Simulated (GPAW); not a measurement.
**A GW chain in GPAW: Na2S (Fm-3m)**

Wanted: ground state, empty states, screening and self-energy for Na2S (Fm-3m).

Calculated with GPAW 26.7.0; PBE and many-body steps on it, plane waves.

The database entry behind the starting cell differs from later determinations by our own check (about 0.15 % long), so it need not match the best structure at ambient conditions.

### 1. Starting point

Symmetry: Fm-3m, No. 225, cubic system. Conventional cell: a = 6.547 Å, b = 6.547 Å, c = 6.547 Å, α = 90.00°, β = 90.00°, γ = 90.00°. Nearest to Na lie 4 S at 2.83 Å. Nearest to S lie 8 Na at 2.83 Å. Farther neighbours and most contacts between anions are not listed.

As a file:

```
Na S
1.0
     0.00000    3.27350    3.27350
     3.27350    0.00000    3.27350
     3.27350    3.27350    0.00000
Na S
2 1
Direct
  0.25000 0.25000 0.25000
  0.75000 0.75000 0.75000
  0.00000 0.00000 0.00000
```

The cell and positions come from the Crystallography Open Database and are kept as given unless a step says otherwise.

### 2. Ground state

This step: GPAW 26.7.0; DFT, PBE, plane waves, PAW.

The ground-state density comes first.

Input file run.py:

```python
import json
import numpy as np
from gpaw.mpi import world
from ase import Atoms
from gpaw import GPAW, PW, FermiDirac

atoms = Atoms(['Na', 'Na', 'S'],
    cell=[[0.0000000000, 3.2735000000, 3.2735000000],
      [3.2735000000, 0.0000000000, 3.2735000000],
      [3.2735000000, 3.2735000000, 0.0000000000]],
    scaled_positions=[[0.2500000000, 0.2500000000, 0.2500000000],
      [0.7500000000, 0.7500000000, 0.7500000000],
      [0.0000000000, 0.0000000000, 0.0000000000]],
    pbc=(True, True, True))
calc = GPAW(mode=PW(450),
    xc='PBE',
    kpts={'size': (6, 6, 6), 'gamma': True},
    occupations=FermiDirac(0.001),
    nbands=-7,
    convergence={'density': 1e-6, 'bands': -3},
    maxiter=100,
    txt='gs.txt')
atoms.calc = calc
res = {'energy': atoms.get_potential_energy()}
kpts = calc.get_ibz_k_points()
res['kpts'] = kpts
res['eigenvalues'] = [calc.get_eigenvalues(kpt=k) for k in range(len(kpts))]
res['n_electrons'] = calc.get_number_of_electrons()
calc.write('gs.gpw')

if world.rank == 0:
    with open('result.json', 'w') as f:
        json.dump(res, f, default=lambda x: x.tolist())
```

Command:

```
$ mpirun -n 4 gpaw python run.py
```

Numbers of over 12 decimals in the logs are rounded to 6 here.

Log:

```text
__  _  _
 | _ |_)|_||  |
 |__||  | ||/\| - 26.7.0

Input parameters:
  mode=PW(ecut=450.000000),
  convergence={'density': 1e-06, 'bands': -3},
  kpts=MonkhorstPack(size=(6, 6, 6), gamma=True),
  maxiter=100,
  nbands=-7,
  occupations=Occupations(name='fermi-dirac', width=0.001, fixmagmom=False),
  xc=XC(name='PBE')
  [... matrices ...]
Diagonalizing LCAO Hamiltonian
Converting LCAO to pw mode

                      Na

            Na

       S

Atoms  # Å, Bohr magnetons
|   | symbol |        x |        y |        z |    initial magnetic moments |
| 0 |     Na | 1.636750 | 1.636750 | 1.636750 | ( 0.0000,  0.0000,  0.0000) |
| 1 |     Na | 4.910250 | 4.910250 | 4.910250 | ( 0.0000,  0.0000,  0.0000) |
| 2 |      S | 0.000000 | 0.000000 | 0.000000 | ( 0.0000,  0.0000,  0.0000) |

Unit cell  # Å
| periodic |        x |        y |        z |  lengths |    angles |
|      yes | 0.000000 | 3.273500 | 3.273500 | 4.629428 | 60.000000 |
|      yes | 3.273500 | 0.000000 | 3.273500 | 4.629428 | 60.000000 |
|      yes | 3.273500 | 3.273500 | 0.000000 | 4.629428 | 60.000000 |

Number of symmetries: 48
Symmetry operations  # r_c * U_cc + t_c -> r_c
|    | kind |            matrix            |
|  0 |  σ   |  1, 0, 0,  1, 0,-1,  1,-1, 0 |
|  1 |  C2  |  1, 0, 0,  1,-1, 0,  1, 0,-1 |
|  2 |  E   |  1, 0, 0,  0, 1, 0,  0, 0, 1 |
|  3 |  σ   |  1, 0, 0,  0, 0, 1,  0, 1, 0 |
|  4 |  C4  |  1, 0,-1,  1, 0, 0,  1,-1, 0 |
|  5 |  S6  |  1, 0,-1,  1,-1, 0,  1, 0, 0 |
|  6 |  σ   |  1, 0,-1,  0, 1,-1,  0, 0,-1 |
|  7 |  C3  |  1, 0,-1,  0, 0,-1,  0, 1,-1 |
|  8 |  S6  |  1,-1, 0,  1, 0, 0,  1, 0,-1 |
|  9 |  C4  |  1,-1, 0,  1, 0,-1,  1, 0, 0 |
| 10 |  C3  |  1,-1, 0,  0,-1, 1,  0,-1, 0 |
| 11 |  σ   |  1,-1, 0,  0,-1, 0,  0,-1, 1 |
| 12 |  σ   |  0, 1, 0,  1, 0, 0,  0, 0, 1 |
| 13 |  C4  |  0, 1, 0,  0, 1,-1, -1, 1, 0 |
| 14 |  C3  |  0, 1, 0,  0, 0, 1,  1, 0, 0 |
| 15 |  S6  |  0, 1, 0, -1, 1, 0,  0, 1,-1 |
| 16 |  C2  |  0, 1,-1,  1, 0,-1,  0, 0,-1 |
| 17 |  σ   |  0, 1,-1,  0, 1, 0, -1, 1, 0 |
| 18 |  S4  |  0, 1,-1,  0, 0,-1,  1, 0,-1 |
| 19 |  C4  |  0, 1,-1, -1, 1, 0,  0, 1, 0 |
| 20 |  C3  |  0, 0, 1,  1, 0, 0,  0, 1, 0 |
| 21 |  σ   |  0, 0, 1,  0, 1, 0,  1, 0, 0 |
| 22 |  S6  |  0, 0, 1,  0,-1, 1, -1, 0, 1 |
| 23 |  C4  |  0, 0, 1, -1, 0, 1,  0,-1, 1 |
| 24 |  S4  |  0, 0,-1,  1, 0,-1,  0, 1,-1 |
| 25 |  C3  |  0, 0,-1,  0, 1,-1,  1, 0,-1 |
| 26 |  C2  |  0, 0,-1,  0,-1, 0, -1, 0, 0 |
| 27 |  S6  |  0, 0,-1, -1, 0, 0,  0,-1, 0 |
| 28 |  S4  |  0,-1, 1,  1,-1, 0,  0,-1, 0 |
| 29 |  C4  |  0,-1, 1,  0, 0, 1, -1, 0, 1 |
| 30 |  C2  |  0,-1, 1,  0,-1, 0,  1,-1, 0 |
| 31 |  σ   |  0,-1, 1, -1, 0, 1,  0, 0, 1 |
| 32 |  C3  |  0,-1, 0,  1,-1, 0,  0,-1, 1 |
| 33 |  S6  |  0,-1, 0,  0, 0,-1, -1, 0, 0 |
| 34 |  S4  |  0,-1, 0,  0,-1, 1,  1,-1, 0 |
| 35 |  C2  |  0,-1, 0, -1, 0, 0,  0, 0,-1 |
| 36 |  C2  | -1, 1, 0,  0, 1, 0,  0, 1,-1 |
| 37 |  S6  | -1, 1, 0,  0, 1,-1,  0, 1, 0 |
| 38 |  S4  | -1, 1, 0, -1, 0, 1, -1, 0, 0 |
| 39 |  C3  | -1, 1, 0, -1, 0, 0, -1, 0, 1 |
| 40 |  S6  | -1, 0, 1,  0, 0, 1,  0,-1, 1 |
| 41 |  C2  | -1, 0, 1,  0,-1, 1,  0, 0, 1 |
| 42 |  C3  | -1, 0, 1, -1, 1, 0, -1, 0, 0 |
| 43 |  S4  | -1, 0, 1, -1, 0, 0, -1, 1, 0 |
| 44 |  C2  | -1, 0, 0,  0, 0,-1,  0,-1, 0 |
| 45 |  i   | -1, 0, 0,  0,-1, 0,  0, 0,-1 |
| 46 |  σ   | -1, 0, 0, -1, 1, 0, -1, 0, 1 |
| 47 |  C2  | -1, 0, 0, -1, 0, 1, -1, 1, 0 |

BZ-sampling:
  Number of BZ points: 216
  Number of IBZ points: 16

  Monkhorst-Pack size: [6, 6, 6]
  Monkhorst-Pack shift: [0.083333, 0.083333, 0.083333]

K-points  # in reciprocal-cell coordinates
|     |                                coordinates |     weight |
|   0 | (  0.00000000,   0.00000000,   0.00000000) | 0.00462963 |
|   1 | (  0.16666667,   0.16666667,   0.00000000) | 0.02777778 |
|   2 | (  0.16666667,   0.16666667,   0.16666667) | 0.03703704 |
|   3 | (  0.33333333,   0.16666667,   0.16666667) | 0.05555556 |
|   4 | (  0.33333333,   0.33333333,  -0.33333333) | 0.05555556 |
|   5 | (  0.33333333,   0.33333333,   0.00000000) | 0.02777778 |
|   6 | (  0.33333333,   0.33333333,   0.16666667) | 0.11111111 |
|   7 | (  0.33333333,   0.33333333,   0.33333333) | 0.03703704 |
|   8 | (  0.50000000,   0.33333333,  -0.33333333) | 0.11111111 |
|   9 | (  0.50000000,   0.33333333,  -0.16666667) | 0.05555556 |
| ... |                                            |            |
|  15 | (  0.50000000,   0.50000000,   0.50000000) | 0.01851852 |

Plane wave coefficients: 1536
Cutoff: 450.000000 eV

Spin-components: 1 (collinear spins)
Bands:           17
Projectors:      15
Spin-degeneracy: 2
Datatype:        complex128

  Storage: CPU
  Wave functions: 6_401_792 bytes (1_600_448 per core)
  Projectors: 8_284_672 bytes (2_071_168 per core)
  [... matrices ...]
Parallelization:
  kpt:    4
  domain: 1
  band:   1

Density:
  Valence electrons: 20.0
  Components: 1
  Grid points: [24 24 24]
  Charge: 0.0  # |e|

Potential:
  Grid points: [24 24 24]

species:
  Na:
    name:    Sodium
    Z:       11.0
    valence: 7
    core:    4
    charge:  0.0  # [|e|]
    compensation charges:
      type: gauss
      rc: 0.37  # [Å]
      lmax: 2
    cutoffs:
      filter: 2.17  # [Å]
      core: 2.59  # [Å]
    projectors
    | kind |    occ | energy [eV] | rcut [Å] |
    |   3s |  1.000 |      -2.744 |    1.201 |
    |   2p |  6.000 |     -28.672 |    1.217 |
    |   3p |  0.000 |      -0.743 |    1.217 |
    |    s |        |      24.468 |    1.201 |
    |    d |        |       0.000 |    1.238 |

    Using partial waves for Na as LCAO basis

  S:
    name:    Sulfur
    Z:       16.0
    valence: 6
    core:    10
    charge:  0.0  # [|e|]
    compensation charges:
      type: gauss
      rc: 0.24  # [Å]
      lmax: 2
    cutoffs:
      filter: 1.77  # [Å]
      core: 1.66  # [Å]
    projectors
    | kind |    occ | energy [eV] | rcut [Å] |
    |   3s |  2.000 |     -17.254 |    0.974 |
    |   3p |  4.000 |      -7.008 |    0.979 |
    |    s |        |       9.957 |    0.974 |
    |    p |        |      20.203 |    0.979 |
    |    d |        |       0.000 |    0.900 |

    Using partial waves for S as LCAO basis

Reference energy: -19694.840893  # eV

eigensolver:
  PPCG
  Converge bands: -3
  niter=2

density mixing:
  MSR1-Mixer
  Pratt-step length: 0.05
  Maximum mixing coefficient: 0.75
  Old densities: 10
  SVD Regularization: 0.005
  Good broyden scale: 1.0
  Trust region scale: 1.0
  Backstep threshold: 4.0
  History deletion threshold: 6.0
  Fourier metric: weight=20.0, sigma=0.015

occupation numbers:
  Fermi-Dirac:
    width: 0.0010  # eV

poisson solver:
  ecut: 3600.000000  # eV

xc functional:
  name: PBE with 2 nearest neighbor stencil

Initialization done in: 1.567 s

convergence criteria:
- Maximum integral of absolute [dens]ity change: 1e-06 electrons / valence electron
- Maximum [total energy] change in last 3 cyles: 0.0005 eV / valence electron
- Maximum integral of absolute [eigenst]ate change: 4e-08 eV^2 / valence electron
maximum number of iterations: 100

SCF iterations
|iter     |     time |      energy | eigst |  dens |
|iter:   1|  |  -10.402224 | +0.64 |       |
|iter:   2|  |  -10.303352 | -0.80 | -1.13 |
|iter:   3|  |   -9.978659 | -1.50 | -1.17 |
|iter:   4|  |   -9.985458 | -3.31 | -1.69 |
|iter:   5|  |   -9.988179c| -3.50 | -2.08 |
|iter:   6|  |   -9.988274c| -4.86 | -3.10 |
|iter:   7|  |   -9.988299c| -5.46 | -3.46 |
|iter:   8|  |   -9.988299c| -6.85 | -4.43 |
|iter:   9|  |   -9.988299c| -7.45c| -5.07 |
|iter:  10|  |   -9.988299c| -7.97c| -5.48 |
|iter:  11|  |   -9.988299c| -8.89c| -6.60c|

Converged in 11 steps
SCF loop duration: 3.334 s (0.303 s/step)
Energy contributions relative to reference atoms: (reference = -19694.840893)
  [... matrices ...]
Energy contributions:
  Kinetic:          12.321135
  Coulomb:         -11.409974
  Zero:             -0.020931
  External:          0.000000
  Xc:              -10.878528
  Entropy:          -0.000000
  Spinorbit:         0.000000
  ----------------------------
  Free energy:      -9.988299
  Extrapolated:     -9.988299

dipole moment: (-20.965824, -20.965824, -20.965824)  # |e|*Ang

Fermi level: 0.802
Eigenvalues  # (at kpt = [0.000, 0.000, 0.000])
| band index |      eig [eV] | occ [0-2] |
|          0 |       -21.970 |     2.000 |
|        ... |               |           |
|          2 |       -21.970 |     2.000 |
|          3 |       -21.917 |     2.000 |
|          4 |       -21.917 |     2.000 |
|          5 |       -21.917 |     2.000 |
|          6 |        -9.869 |     2.000 |
|          7 |         0.267 |     2.000 |
|          8 |         0.267 |     2.000 |
|          9 |         0.267 |     2.000 |
|         10 |         2.757 |     0.000 |
|         11 |         7.994 |     0.000 |
|         12 |         7.994 |     0.000 |
|         13 |         7.994 |     0.000 |
|         14 |        11.495 |     0.000 |
|         15 |        11.495 |     0.000 |
|         16 |        11.495 |     0.000 |

Gap: 2.490 eV
Transition (v -> c):
  (s=0, k=0, n=9, [0.00, 0.00, 0.00]) -> (s=0, k=0, n=10, [0.00, 0.00, 0.00])
No difference between direct/indirect transitions
# Writing to gs.gpw (mode='')
  [... matrices ...]
```

Elapsed: 7.6 s, on 4 MPI ranks of Arm Neoverse V1, shared host; peak memory 0.64 GiB.

Numbers from this step:

- total energy: -9.988 eV
- gap: 2.490 eV
- k of the valence top: 0, 0, 0
- k of the conduction bottom: 0, 0, 0
- least direct gap: 2.490 eV

The gap is direct, at Γ.

### 3. Bands along the symmetry lines

Levels along a band path, at the cheap level, show where the edges lie and whether the meshes to come will hold them.

Input file run.py:

```python
import json
import numpy as np
from gpaw.mpi import world
from gpaw import GPAW

path = [[0.000000, 0.000000, 0.000000],
    [0.062500, 0.000000, 0.062500],
    [0.125000, 0.000000, 0.125000],
    [0.187500, 0.000000, 0.187500],
    [0.250000, 0.000000, 0.250000],
    [0.312500, 0.000000, 0.312500],
    [0.375000, 0.000000, 0.375000],
    [0.437500, 0.000000, 0.437500],
    [0.500000, 0.000000, 0.500000],
    [0.515625, 0.031250, 0.515625],
    [0.531250, 0.062500, 0.531250],
    [0.546875, 0.093750, 0.546875],
    [0.562500, 0.125000, 0.562500],
    [0.578125, 0.156250, 0.578125],
    [0.593750, 0.187500, 0.593750],
    [0.609375, 0.218750, 0.609375],
    [0.625000, 0.250000, 0.625000],
    [0.375000, 0.375000, 0.750000],
    [0.328125, 0.328125, 0.656250],
    [0.281250, 0.281250, 0.562500],
    [0.234375, 0.234375, 0.468750],
    [0.187500, 0.187500, 0.375000],
    [0.140625, 0.140625, 0.281250],
    [0.093750, 0.093750, 0.187500],
    [0.046875, 0.046875, 0.093750],
    [0.000000, 0.000000, 0.000000],
    [0.062500, 0.062500, 0.062500],
    [0.125000, 0.125000, 0.125000],
    [0.187500, 0.187500, 0.187500],
    [0.250000, 0.250000, 0.250000],
    [0.312500, 0.312500, 0.312500],
    [0.375000, 0.375000, 0.375000],
    [0.437500, 0.437500, 0.437500],
    [0.500000, 0.500000, 0.500000],
    [0.500000, 0.468750, 0.531250],
    [0.500000, 0.437500, 0.562500],
    [0.500000, 0.406250, 0.593750],
    [0.500000, 0.375000, 0.625000],
    [0.500000, 0.343750, 0.656250],
    [0.500000, 0.312500, 0.687500],
    [0.500000, 0.281250, 0.718750],
    [0.500000, 0.250000, 0.750000],
    [0.500000, 0.218750, 0.718750],
    [0.500000, 0.187500, 0.687500],
    [0.500000, 0.156250, 0.656250],
    [0.500000, 0.125000, 0.625000],
    [0.500000, 0.093750, 0.593750],
    [0.500000, 0.062500, 0.562500],
    [0.500000, 0.031250, 0.531250],
    [0.500000, 0.000000, 0.500000]]
calc = GPAW('gs.gpw').fixed_density(kpts=path,
    symmetry='off',
    nbands=20,
    convergence={'bands': 16},
    txt='bands.txt')
res = {}
kpts = calc.get_ibz_k_points()
res['kpts'] = kpts
res['eigenvalues'] = [calc.get_eigenvalues(kpt=k) for k in range(len(kpts))]
res['n_electrons'] = calc.get_number_of_electrons()

if world.rank == 0:
    with open('result.json', 'w') as f:
        json.dump(res, f, default=lambda x: x.tolist())
```

Command:

```
$ mpirun -n 4 gpaw python run.py
```

Log:

```text
Diagonalizing LCAO Hamiltonian
Converting LCAO to pw mode
convergence criteria:
- Maximum integral of absolute [eigenst]ate change: 4e-08 eV^2 / valence electron
maximum number of iterations: 100

SCF iterations
|iter     |     time |      energy | eigst |  dens |
|iter:   1|  |             | +1.31 |       |
|iter:   2|  |             | -0.22 |       |
|iter:   3|  |             | -0.58 |       |
[...]
|iter:   7|  |             | -5.55 |       |
|iter:   8|  |             | -6.64 |       |
|iter:   9|  |             | -7.64c|       |
SCF steps: 9
  __  _  _
 | _ |_)|_||  |
 |__||  | ||/\| - 26.7.0

Input parameters:
  mode=PW(ecut=450.000000),
  convergence={'bands': 16},
  gpts=array([24, 24, 24]),
  kpts=KPoints(kpts=array([[0.      , 0.      , 0.      ],
         [0.0625  , 0.      , 0.0625  ],
         [0.125   , 0.      , 0.125   ],
         [0.1875  , 0.      , 0.1875  ],
[...]
[0.515625, 0.03125 , 0.515625],
[...]
[0.546875, 0.09375 , 0.546875],
[...]
[0.578125, 0.15625 , 0.578125],
[...]
[0.609375, 0.21875 , 0.609375],
[...]
[0.328125, 0.328125, 0.65625 ],
[...]
[0.234375, 0.234375, 0.46875 ],
[...]
[0.140625, 0.140625, 0.28125 ],
[...]
[0.046875, 0.046875, 0.09375 ],
[...]
[0.5     , 0.0625  , 0.5625  ],
         [0.5     , 0.03125 , 0.53125 ],
         [0.5     , 0.      , 0.5     ]])),
  maxiter=100,
  nbands=20,
  occupations=Occupations(name='fermi-dirac', width=0.001, fixmagmom=False),
  parallel={},
  symmetry=Symmetry(point_group=False, time_reversal=False),
  xc=XC(name='PBE')
  [... matrices ...]
timing:  # [seconds]
  Total: 0.098  # ━━━━━━━━━━━━━━━━━━━━━━━━━━━━━━━━━━━━━━━━━━━━━━━━━━━━━━━━━━━
```

It took 12 s on 4 MPI ranks; peak memory 0.69 GiB.

Numbers from this step:

```
gap                        : 2.490 eV
k of the valence top       : 0, 0, 0
k of the conduction bottom : 0, 0, 0
least direct gap           : 2.490 eV
```

The gap is 2.490 eV, as in the run before at this level.

The electronic bands at the labelled points (eV, zero at the top of the highest filled band):

```
    point  band 7  band 8  band 9  band 10  band 11  band 12  band 13  band 14
        Γ  -10.14    0.00    0.00     0.00     2.49     7.73     7.73     7.73
  halfway   -9.98   -0.97   -0.24    -0.24     4.07     6.72     7.05     8.50
        X   -9.82   -1.46   -0.45    -0.45     3.85     6.00     8.45     9.77
  halfway   -9.82   -1.40   -0.60    -0.42     4.06     6.17     8.27     9.29
        U   -9.82   -1.22   -0.92    -0.35     4.55     6.41     7.85     8.61
jump to K   -9.82   -1.22   -0.92    -0.35     4.55     6.41     7.85     8.61
  halfway   -9.97   -1.08   -0.38    -0.06     4.38     6.81     7.11     7.81
        Γ  -10.14    0.00    0.00     0.00     2.49     7.73     7.73     7.73
  halfway  -10.02   -0.99   -0.07    -0.07     3.84     7.04     7.65     7.65
        L   -9.89   -1.63   -0.13    -0.13     4.79     6.45     7.14     7.14
  halfway   -9.85   -1.40   -0.62    -0.27     5.38     5.72     7.41     7.80
        W   -9.81   -1.01   -1.01    -0.57     4.82     7.21     7.21     7.28
  halfway   -9.81   -1.34   -0.63    -0.52     4.25     6.36     8.08     8.36
        X   -9.82   -1.46   -0.45    -0.45     3.85     6.00     8.45     9.77
```

The electronic bands as a text plot (rows in eV, shown from -8.0 to 8.1 only):

```
    7.8 |++++     +      ++++++++++++++++++++        +++++  ++
    7.1 |  +++++++          +++++++++      +++++++++++++++++
    6.5 |     +++++    +++++  ++               +++++    +   +++
    5.8 |          ++++     ++                      ++++       ++
    5.1 |                  +++++                 ++++++++++
    4.4 |       ++      +++     +            ++++          +++
    3.8 |    +++  ++++++         ++         +                 +++
    3.1 |  ++                      ++    +++
    2.4 |++                          ++++
    1.8 |
    1.1 |
    0.4 |
   -0.3 |********************************************************
   -0.9 |    *****     ************        ****       ********
   -1.6 |         ********                     *********     ****
   -2.3 |
   -3.0 |
   -3.6 |
   -4.3 |
   -5.0 |
   -5.6 |
   -6.3 |
   -7.0 |
   -7.7 |
         Γ           X  U|K            Γ         L        W     X
```

### 4. Empty states on the mesh, 4×4×4 mesh, 123 bands

The sums over transitions need many empty states on a uniform mesh; this step solves for them.

Input file run.py:

```python
import json
import numpy as np
from gpaw.mpi import world
from gpaw import GPAW

calc = GPAW('gs.gpw').fixed_density(kpts={'size': (4, 4, 4), 'gamma': True},
    parallel={'domain': 1, 'band': 1},
    txt='nscf.txt')
calc.diagonalize_full_hamiltonian(nbands=123)
calc.write('full.gpw', mode='all')
res = {}
kpts = calc.get_ibz_k_points()
res['kpts'] = kpts
res['eigenvalues'] = [calc.get_eigenvalues(kpt=k) for k in range(len(kpts))]
res['n_electrons'] = calc.get_number_of_electrons()

if world.rank == 0:
    with open('result.json', 'w') as f:
        json.dump(res, f, default=lambda x: x.tolist())
```

Command:

```
$ mpirun -n 4 gpaw python run.py
```

Log:

```text
Diagonalizing LCAO Hamiltonian
Converting LCAO to pw mode
convergence criteria:
- Maximum integral of absolute [eigenst]ate change: 4e-08 eV^2 / valence electron
maximum number of iterations: 100

SCF iterations
|iter     |     time |      energy | eigst |  dens |
|iter:   1|  |             | +0.62 |       |
|iter:   2|  |             | -0.82 |       |
|iter:   3|  |             | -2.28 |       |
|iter:   4|  |             | -3.50 |       |
|iter:   5|  |             | -4.91 |       |
|iter:   6|  |             | -5.98 |       |
|iter:   7|  |             | -7.23 |       |
|iter:   8|  |             | -7.90c|       |
SCF steps: 8
  __  _  _
 | _ |_)|_||  |
 |__||  | ||/\| - 26.7.0

Input parameters:
  mode=PW(ecut=450.000000),
  convergence={'density': 1e-06, 'bands': -3},
  gpts=array([24, 24, 24]),
  kpts=MonkhorstPack(size=(4, 4, 4), gamma=True),
  maxiter=100,
  nbands=17,
  occupations=Occupations(name='fermi-dirac', width=0.001, fixmagmom=False),
  parallel={'domain': 1, 'band': 1},
  xc=XC(name='PBE')
Matrix size: 1491x1491
# Writing to full.gpw (mode='all')
  [... matrices ...]

timing:  # [seconds]
  Total: 15.223  # ━━━━━━━━━━━━━━━━━━━━━━━━━━━━━━━━━━━━━━━━━━━━━━━━━━━━━━━━━━
```

Run time: 21 s. Hardware: 4 MPI ranks; peak memory 1.4 GiB; 78 s of CPU time.

This step gave:

* gap: 2.490 eV
* k of the valence top: 0, 0, 0
* k of the conduction bottom: 0, 0, 0
* least direct gap: 2.490 eV
* k points computed: 8
* lowest point of the top converged band, above the valence top: 73.5549 eV

On this mesh the gap is 2.490 eV.

[end of part 1 of 2]

[Paths, hosts, dates, memory and timing lines, banners, echoed tables and standing remarks are left out of the program output.]

[Logs are printed without paths, hosts, clocks, repeated set-up lines and the standing remarks that a program may print on its own settings, such as how far it seeks lower states.]

[Runs of the session that timed out or met a known fault of the program may be left out.]

[Hosts, paths, dates, database ids (printed as entryN), source tags and the programs' standing remarks are cut or masked in the printed files.]
